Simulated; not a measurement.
In doubt: one-shot GW on d or f shells is unsure, so the values of those runs are not to be relied on.

Related calculations, starting from Cu2O (Cuprite).

The database entry behind the starting cell differs from later determinations by our own check (0.1 to 0.3 % short, probably kX units), so it need not match the best structure at ambient conditions.

```xyz
6
Lattice="4.2600 0.0000 0.0000 0.0000 4.2600 0.0000 0.0000 0.0000 4.2600" Properties=species:S:1:pos:R:3 pbc="T T T"
Cu    1.0650    1.0650    1.0650
Cu    1.0650    3.1950    3.1950
Cu    3.1950    3.1950    1.0650
Cu    3.1950    1.0650    3.1950
O     0.0000    0.0000    0.0000
O     2.1300    2.1300    2.1300
```

The cell and positions come from the Crystallography Open Database and are kept as given unless a step says otherwise.

G0W0 on PBE, 4×4×4 mesh, hard PAW files, bands and screening cutoff raised together. Program: an electronic-structure code.

| run | 1000 / bands | G0W0 gap (eV) |
| --- | --- | --- |
| 1344 bands, 380 eV | 0.744 | 1.409 |
| 822 bands, 270 eV | 1.217 | 1.393 |
| 246 bands, 110 eV | 4.065 | 1.315 |

Q: Fit the values against 1000 / bands by a straight line and predict the withheld run, 503 bands, 190 eV (1000 / bands = 1.988). How good is the prediction?

Least squares: the means are x = 2.009 and y = 1.372 eV; Σ(x − x̄)(y − ȳ) = -0.1811 and Σ(x − x̄)² = 6.455, so the slope is -0.02805.

G0W0: 1.429 −0.0281 x eV, with an r.m.s. residual of 0.001 eV. It predicts 1.373 eV; the run gave 1.339 eV, a miss of −0.034 eV, 36 % of the range of the series. The form is too simple for this series.

The intercept estimates the gap at the basis limit on this mesh; the two highest rungs alone give 1.433 eV.

Limits: not at the basis limit; d shell near the gap, gap tends to lie low; coarse k mesh.

[Paths, hosts, dates, memory and timing lines, banners, echoed tables and standing remarks are left out of the program output.]

Wall times in the study that this comes from, which may hold more runs than are used here (G0W0, PBE, Cu2O, 6 atoms, k-mesh 4×4×4, cutoff 930 eV, contour deformation), all on 1 × NVIDIA H100 80GB HBM3 (shared by up to 3 runs) with 4 threads of AMD EPYC 7R13 (Zen 3), shared host:

| empty bands | screening cutoff | wall time |
| --- | --- | --- |
| 202 | 110 eV | 11 s |
| 459 | 190 eV | 22 s |
| 778 | 270 eV | 39 s |
| 1300 | 380 eV | 70 s |

[Logs are printed without paths, hosts, clocks, repeated set-up lines and the standing remarks that a program may print on its own settings, such as how far it seeks lower states.]

[Runs of the session that timed out or met a known fault of the program may be left out.]

[Cells called generated may have been cut or substituted from an entry of the Crystallography Open Database or the Materials Project.]

[Hosts, paths, dates, database ids (printed as entryN), source tags and the programs' standing remarks are cut or masked in the printed files.]
